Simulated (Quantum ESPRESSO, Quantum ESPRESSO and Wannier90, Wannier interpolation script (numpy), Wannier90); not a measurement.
## Ir: Hall response at cheaper and tighter settings

Cheaper and tighter settings are run for Ir. Which results move, and what do they cost?

Calculated with Quantum ESPRESSO and Wannier90; PBE, plane waves, spinors with spin–orbit coupling; Wannier interpolation.

Most raw output is cut from this account.

The database entry behind the starting cell differs from later determinations by our own check (0.1 to 0.3 % short, probably kX units), so it need not match the best structure at ambient conditions.

## Step 1: Starting point

It takes space group Fm-3m (No. 225, cubic). Conventional cell: a = 3.831 Å, b = 3.831 Å, c = 3.831 Å, α = 90.00°, β = 90.00°, γ = 90.00°. Nearest to Ir lie 12 Ir at 2.71 Å.

The cell is taken from the Crystallography Open Database. 

## Step 2: The state with spin–orbit coupling, Quantum ESPRESSO

A spin Hall current needs spin–orbit coupling here, so the states are spinors from the start. The run fixes the density and the energy scale for the windows of the Wannier step.

File scf.in:

```
&control
  calculation = 'scf', prefix = 'w', outdir = './tmp', pseudo_dir = './pseudo'
/
&system
  ibrav = 0, nat = 1, ntyp = 1
  ecutwfc = 51
  occupations = 'smearing', smearing = 'fd', degauss = 0.003675
  nbnd = 29
  noncolin = .true., lspinorb = .true.
/
&electrons
  conv_thr = 1e-09, mixing_beta = 0.4, mixing_mode = 'plain', electron_maxstep = 100
/
CELL_PARAMETERS angstrom
 0.00000000 1.91560000 1.91560000
 1.91560000 0.00000000 1.91560000
 1.91560000 1.91560000 0.00000000
ATOMIC_SPECIES
 Ir 1.0 Ir.upf
ATOMIC_POSITIONS crystal
 Ir 0.00000000 0.00000000 0.00000000
K_POINTS automatic
 8 8 8 0 0 0
```

On the command line:

```
$ OMP_NUM_THREADS=1 mpirun -n 4 pw.x -nk 4 -in scf.in > scf.out
```

Run time: 5 s. Hardware: 4 MPI ranks of Arm Neoverse V1, shared host.

This step gave:

```
Fermi energy : 26.19 eV
```

The run, held to time reversal, converged; its Fermi energy lies at 26.19 eV on this program's zero.

## Step 3: States on the Wannier mesh

This interface needs every point of a uniform mesh, without symmetry, and many empty states for the outer window.

File nscf.in:

```
&control
  calculation = 'nscf', prefix = 'w', outdir = './tmp', pseudo_dir = './pseudo', verbosity = 'low'
/
&system
  ibrav = 0, nat = 1, ntyp = 1
  ecutwfc = 51
  occupations = 'smearing', smearing = 'fd', degauss = 0.003675
  nbnd = 46
  noncolin = .true., lspinorb = .true.
  nosym = .true., noinv = .true.
/
&electrons
  conv_thr = 1e-09, mixing_beta = 0.4, mixing_mode = 'plain', electron_maxstep = 100, diago_full_acc = .true.
/
CELL_PARAMETERS angstrom
 0.00000000 1.91560000 1.91560000
 1.91560000 0.00000000 1.91560000
 1.91560000 1.91560000 0.00000000
ATOMIC_SPECIES
 Ir 1.0 Ir.upf
ATOMIC_POSITIONS crystal
 Ir 0.00000000 0.00000000 0.00000000
K_POINTS crystal
125
 0.0000000000 0.0000000000 0.0000000000 0.00800000
 0.0000000000 0.0000000000 0.2000000000 0.00800000
 0.0000000000 0.0000000000 0.4000000000 0.00800000
 ... (the rest of the uniform mesh)
```

On the command line:

```
$ OMP_NUM_THREADS=1 mpirun -n 4 pw.x -nk 4 -in nscf.in > nscf.out
```

The job ended after 36 s (4 MPI ranks).

## Step 4: The interface to Wannier90

Overlaps between neighbouring points give spreads and the position operator; the spin matrices serve the spin current.

File pw2wan.in:

```
&inputpp
  outdir = './tmp', prefix = 'w', seedname = 'w'
  write_mmn = .true., write_amn = .true., write_spn = .true., spn_formatted = .true.
/
```

On the command line:

```
$ OMP_NUM_THREADS=1 mpirun -n 4 pw2wannier90.x -in pw2wan.in > pw2wannier90.out
```

Wall time 8.3 s (4 MPI ranks).

## Step 5: Wannier90

The subspace is chosen for smoothness across the zone with the frozen states kept; with no localisation steps the functions are the projections of the trial orbitals on that subspace.

File w.win:

```
num_wann = 18
num_bands = 38
exclude_bands = 1-8
dis_win_max = 69.41
dis_froz_max = 28.19
dis_num_iter = 40
dis_conv_tol = 1e-7
dis_mix_ratio = 0.8
num_iter = 0
conv_tol = 1e-6
conv_window = 4
num_print_cycles = 50
guiding_centres = true
spinors = true
spn_formatted = true
write_u_matrices = true
begin projections
f=0.000000,0.000000,0.000000:s;p;d
end projections
begin unit_cell_cart
ang
 0.00000000 1.91560000 1.91560000
 1.91560000 0.00000000 1.91560000
 1.91560000 1.91560000 0.00000000
end unit_cell_cart
begin atoms_frac
Ir 0.00000000 0.00000000 0.00000000
end atoms_frac
mp_grid = 5 5 5
begin kpoints
 0.0000000000 0.0000000000 0.0000000000
 0.0000000000 0.0000000000 0.2000000000
 0.0000000000 0.0000000000 0.4000000000
 ... (the rest of the uniform mesh)
end kpoints
```

On the command line:

```
$ OMP_NUM_THREADS=1 mpirun -n 4 wannier90.x w > wannier90.out
```

Read from the output:

```
gauge-invariant spread : 14.10 Å²
diagonal spread        : 0.003444 Å²
off-diagonal spread    : 10.01 Å²
total spread           : 24.12 Å²
```

Interpolated by postw90 (geninterp) along a path through the zone, the model misses the run's bands near the Fermi energy by 34 meV r.m.s. (205 meV at most).

## Step 6: Berry-phase sums

Now the model is summed over the zone. Several meshes show the convergence; the finer ones use the symmetry of the state to skip equivalent points.

A script takes Wannier90's subspace and gauge as they are, with no iterations of its own, and reads the exact spin matrices. Pairs of states closer than 0.02 eV are damped in the spin and orbital sums (the key broadening serves the optics alone). Meshes are rounded to multiples of the Wannier mesh, and the results are averaged over the point group, which imposes its zeros and equalities. The key l_leaves_out drops the listed p shells from the orbital operator. 

File berry.in:

```
seed = w
model = wannier90
reduce_mesh = true
fermi_energy = 26.18715
temperature = 100
threads = 4
electrons = 9
meshes = 45 45 45  95 95 95  140 140 140
outer_window = 14.76 69.41
frozen_window = 14.76 28.19
l_leaves_out = 2  # p shells of the metals
broadening = 0.2
```

On the command line:

```
$ python berry.py berry.in
```

Run time: 31 s. Hardware: 4 threads; peak memory 0.19 GiB; 2 min of CPU time.

The model follows the run's bands within 1.5 eV of the Fermi energy to 34 meV r.m.s. and 205 meV at worst, inside the 50 and 400 meV that were set as limits.

On the meshes from coarse to fine the spin Hall component z:xy at 100 K reads 228, 222 and 234 (hbar/e) S/cm. The last step changes it by about 5 %.

T = 100 K, mesh [140, 140, 140]. Spin Hall conductivity, z:xy = x:yz = y:zx against shift of the Fermi energy, zero at the neutral filling:

| shift of the Fermi energy (eV) | spin Hall conductivity, z:xy = x:yz = y:zx ((hbar/e) S/cm) |
| --- | --- |
| -1.50 | -520 |
| -1.35 | -627 |
| -1.20 | -717 |
| -1.05 | -585 |
| -0.95 | -458 |
| -0.80 | -355 |
| -0.65 | -265 |
| -0.50 | -173 |
| -0.35 | -72.9 |
| -0.20 | 42.7 |
| -0.05 | 179 |
| 0.00 | 234 |
| 0.05 | 289 |
| 0.20 | 481 |
| 0.35 | 711 |
| 0.50 | 934 |
| 0.65 | 1195 |
| 0.80 | 1669 |
| 0.95 | 2018 |
| 1.05 | 2036 |
| 1.20 | 1934 |
| 1.35 | 1739 |
| 1.50 | 1542 |

## Step 7: Self-consistent run, Quantum ESPRESSO

The chain is run anew with the cutoff, the self-consistent mesh, the Wannier mesh and the top of the frozen window raised together, so their effects aren't told apart.

scf.in: that of step 2 with these lines changed.

```diff
@@ -5,3 +5,3 @@
   ibrav = 0, nat = 1, ntyp = 1
-  ecutwfc = 51
+  ecutwfc = 58
   occupations = 'smearing', smearing = 'fd', degauss = 0.003675
@@ -22,2 +22,2 @@
 K_POINTS automatic
- 8 8 8 0 0 0
+ 9 9 9 0 0 0
```

On the command line:

```
$ OMP_NUM_THREADS=1 mpirun -n 4 pw.x -nk 4 -in scf.in > scf.out
```

Elapsed: 5.8 s, on 4 MPI ranks; 23 s of CPU time.

This step gave:

```yaml
fermi_energy: 26.15 eV
```

The run, held to time reversal, converged; its Fermi energy lies at 26.15 eV on this program's zero.

Against the run before, the free energy moves by -157 meV an atom.

## Step 8: Wannier90

Wannier90 is run for this member, with no localisation steps.

w.win: that of step 5 with these lines changed.

```diff
@@ -4,3 +4,3 @@
 dis_win_max = 69.41
-dis_froz_max = 28.19
+dis_froz_max = 29.15
 dis_num_iter = 40
@@ -28,7 +28,7 @@
 end atoms_frac
-mp_grid = 5 5 5
+mp_grid = 6 6 6
 begin kpoints
  0.0000000000 0.0000000000 0.0000000000
- 0.0000000000 0.0000000000 0.2000000000
- 0.0000000000 0.0000000000 0.4000000000
+ 0.0000000000 0.0000000000 0.1666666667
+ 0.0000000000 0.0000000000 0.3333333333
  ... (the rest of the uniform mesh)
```

On the command line:

```
$ OMP_NUM_THREADS=1 mpirun -n 4 wannier90.x w > wannier90.out
```

Wannier90's subspace iteration was stopped at its cap, which is common practice; the check of the interpolation is the first test of the model.

Numbers from this step:

```yaml
gauge_invariant_spread: 14.66 Å²
diagonal_spread: 0.003068 Å²
off_diagonal_spread: 10.55 Å²
total_spread: 25.21 Å²
```

Interpolated by postw90 (geninterp) along a path through the zone, the model misses the run's bands near the Fermi energy by 13 meV r.m.s. (96 meV at most).

## Step 9: Interpolation on dense meshes

The same sums are made on Wannier90's model.

File berry.in:

```
seed = w
model = wannier90
reduce_mesh = true
fermi_energy = 26.14858
temperature = 100
threads = 4
electrons = 9
meshes = 42 42 42  96 96 96  144 144 144
outer_window = 14.75 69.41
frozen_window = 14.75 29.15
l_leaves_out = 2  # p shells of the metals
broadening = 0.2
```

On the command line:

```
$ python berry.py berry.in
```

It took 34 s on 4 threads; peak memory 0.26 GiB.

Counting electrons on the dense mesh moves the Fermi energy by +36 meV from the typed one; the mesh and smearing of the self-consistent run and the miss of the model all enter. All sums of the script use the moved value.

The model follows the run's bands within 1.5 eV of the Fermi energy to 13 meV r.m.s. and 96 meV at worst, inside the 50 and 400 meV that were set as limits.

On the meshes from coarse to fine the spin Hall component z:xy at 100 K reads 282, 281 and 288 (hbar/e) S/cm. The last step changes it by about 3 %, so at the Fermi energy the sum has settled for this model.

## Step 10: SCF on spinors, Quantum ESPRESSO

scf.in: that of step 7 with these lines changed.

```diff
@@ -5,3 +5,3 @@
   ibrav = 0, nat = 1, ntyp = 1
-  ecutwfc = 58
+  ecutwfc = 68
   occupations = 'smearing', smearing = 'fd', degauss = 0.003675
@@ -22,2 +22,2 @@
 K_POINTS automatic
- 9 9 9 0 0 0
+ 12 12 12 0 0 0
```

On the command line:

```
$ OMP_NUM_THREADS=1 mpirun -n 4 pw.x -nk 4 -in scf.in > scf.out
```

Wall time 17 s (4 MPI ranks).

Read from the output:

* Fermi energy: 26.30 eV

The run, held to time reversal, converged; its Fermi energy lies at 26.30 eV on this program's zero.

Against the run before, the free energy moves by -2.4 meV an atom.

## Step 11: Wannier90

w.win: that of step 8 with these lines changed.

```diff
@@ -4,3 +4,3 @@
 dis_win_max = 69.41
-dis_froz_max = 29.15
+dis_froz_max = 30.3
 dis_num_iter = 40
@@ -28,7 +28,7 @@
 end atoms_frac
-mp_grid = 6 6 6
+mp_grid = 8 8 8
 begin kpoints
  0.0000000000 0.0000000000 0.0000000000
- 0.0000000000 0.0000000000 0.1666666667
- 0.0000000000 0.0000000000 0.3333333333
+ 0.0000000000 0.0000000000 0.1250000000
+ 0.0000000000 0.0000000000 0.2500000000
  ... (the rest of the uniform mesh)
```

On the command line:

```
$ OMP_NUM_THREADS=1 mpirun -n 4 wannier90.x w > wannier90.out
```

Wannier90's subspace iteration was stopped at its cap, which is common practice; the check of the interpolation is the first test of the model.

This step gave:

| Property | Result |
| --- | --- |
| gauge-invariant spread | 15.22 Å² |
| diagonal spread | 0.002815 Å² |
| off-diagonal spread | 11.09 Å² |
| total spread | 26.31 Å² |

Interpolated by postw90 (geninterp) along a path through the zone, the model misses the run's bands near the Fermi energy by 2.6 meV r.m.s. (8 meV at most).

## Step 12: Berry-phase sums

File berry.in:

```
seed = w
model = wannier90
reduce_mesh = true
fermi_energy = 26.29615
temperature = 100
threads = 4
electrons = 9
meshes = 48 48 48  96 96 96  144 144 144
outer_window = 14.75 69.41
frozen_window = 14.75 30.3
l_leaves_out = 2  # p shells of the metals
broadening = 0.2
```

On the command line:

```
$ python berry.py berry.in
```

Run time: 45 s. Hardware: 4 threads; peak memory 0.5 GiB.

Counting electrons on the dense mesh moves the Fermi energy by -112 meV from the typed one; the mesh and smearing of the self-consistent run and the miss of the model all enter. All sums of the script use the moved value.

The model follows the run's bands within 1.5 eV of the Fermi energy to 2.6 meV r.m.s. and 8 meV at worst, inside the 50 and 400 meV that were set as limits.

On the meshes from coarse to fine the spin Hall component z:xy at 100 K reads 271, 265 and 270 (hbar/e) S/cm. The last step changes it by about 2 %, so at the Fermi energy the sum has settled for this model.

## Step 13: Side by side

| run | spin Hall conductivity ((hbar/e) S/cm) | miss along the path near the Fermi energy, r.m.s. (eV) |
| --- | --- | --- |
| 693.9 eV, SCF 8×8×8, Wannier 5×5×5 | 234 | 0.0335 |
| 789.1 eV, SCF 9×9×9, Wannier 6×6×6 | 288 | 0.0131 |
| 925.2 eV, SCF 12×12×12, Wannier 8×8×8 | 270 | 0.0026 |

The runs together, line z:xy. Spin Hall conductivity, z:xy against shift of the Fermi energy, zero at the neutral filling; values in (hbar/e) S/cm:

| shift of the Fermi energy (eV) | 693.9 eV, SCF 8×8×8, Wannier 5×5×5 | 789.1 eV, SCF 9×9×9, Wannier 6×6×6 | 925.2 eV, SCF 12×12×12, Wannier 8×8×8 |
| --- | --- | --- | --- |
| -1.50 | -520 | -511 | -501 |
| -1.35 | -627 | -618 | -609 |
| -1.20 | -717 | -710 | -703 |
| -1.05 | -585 | -511 | -499 |
| -0.95 | -458 | -421 | -408 |
| -0.80 | -355 | -327 | -312 |
| -0.65 | -265 | -239 | -226 |
| -0.50 | -173 | -146 | -136 |
| -0.35 | -72.9 | -41.8 | -34.9 |
| -0.20 | 42.7 | 80 | 79.5 |
| -0.05 | 179 | 228 | 218 |
| 0.00 | 234 | 288 | 270 |
| 0.05 | 289 | 344 | 322 |
| 0.20 | 481 | 550 | 527 |
| 0.35 | 711 | 761 | 735 |
| 0.50 | 934 | 975 | 947 |
| 0.65 | 1195 | 1249 | 1228 |
| 0.80 | 1669 | 1741 | 1726 |
| 0.95 | 2018 | 1989 | 1986 |
| 1.05 | 2036 | 1979 | 1982 |
| 1.20 | 1934 | 1861 | 1868 |
| 1.35 | 1739 | 1668 | 1670 |
| 1.50 | 1542 | 1481 | 1476 |

## Step 14: What came out

```
spin Hall conductivity z:xy, 693.9 eV, SCF 8×8×8, Wannier 5×5×5    : 234 (hbar/e) S/cm
spin Hall conductivity z:xy, 789.1 eV, SCF 9×9×9, Wannier 6×6×6    : 288 (hbar/e) S/cm
spin Hall conductivity z:xy, 925.2 eV, SCF 12×12×12, Wannier 8×8×8 : 270 (hbar/e) S/cm
```

In words: From the first to the last of the runs compared the spin Hall conductivity goes from 234 to 270 (hbar/e) S/cm; the last two runs agree within 7 %. Only the intrinsic part is computed; wherever there are carriers, scattering adds side-jump and skew parts of either sign.

[Logs and program files are shortened in this print: banners, set-up blocks, solver, clock and traceback lines can be left out without a mark of their own.]

[Logs are printed without paths, hosts, clocks, repeated set-up lines and the standing remarks that a program may print on its own settings, such as how far it seeks lower states.]

[Hosts, paths, dates, database ids (printed as entryN), source tags and the programs' standing remarks are cut or masked in the printed files.]

[Where a cell is said to come from a database of computed structures, the database is the Materials Project.]

[Lattice constants of own cells that a recipe calls measured were typed without a cited source.]

[This study's Quantum ESPRESSO runs used version 7.5.]
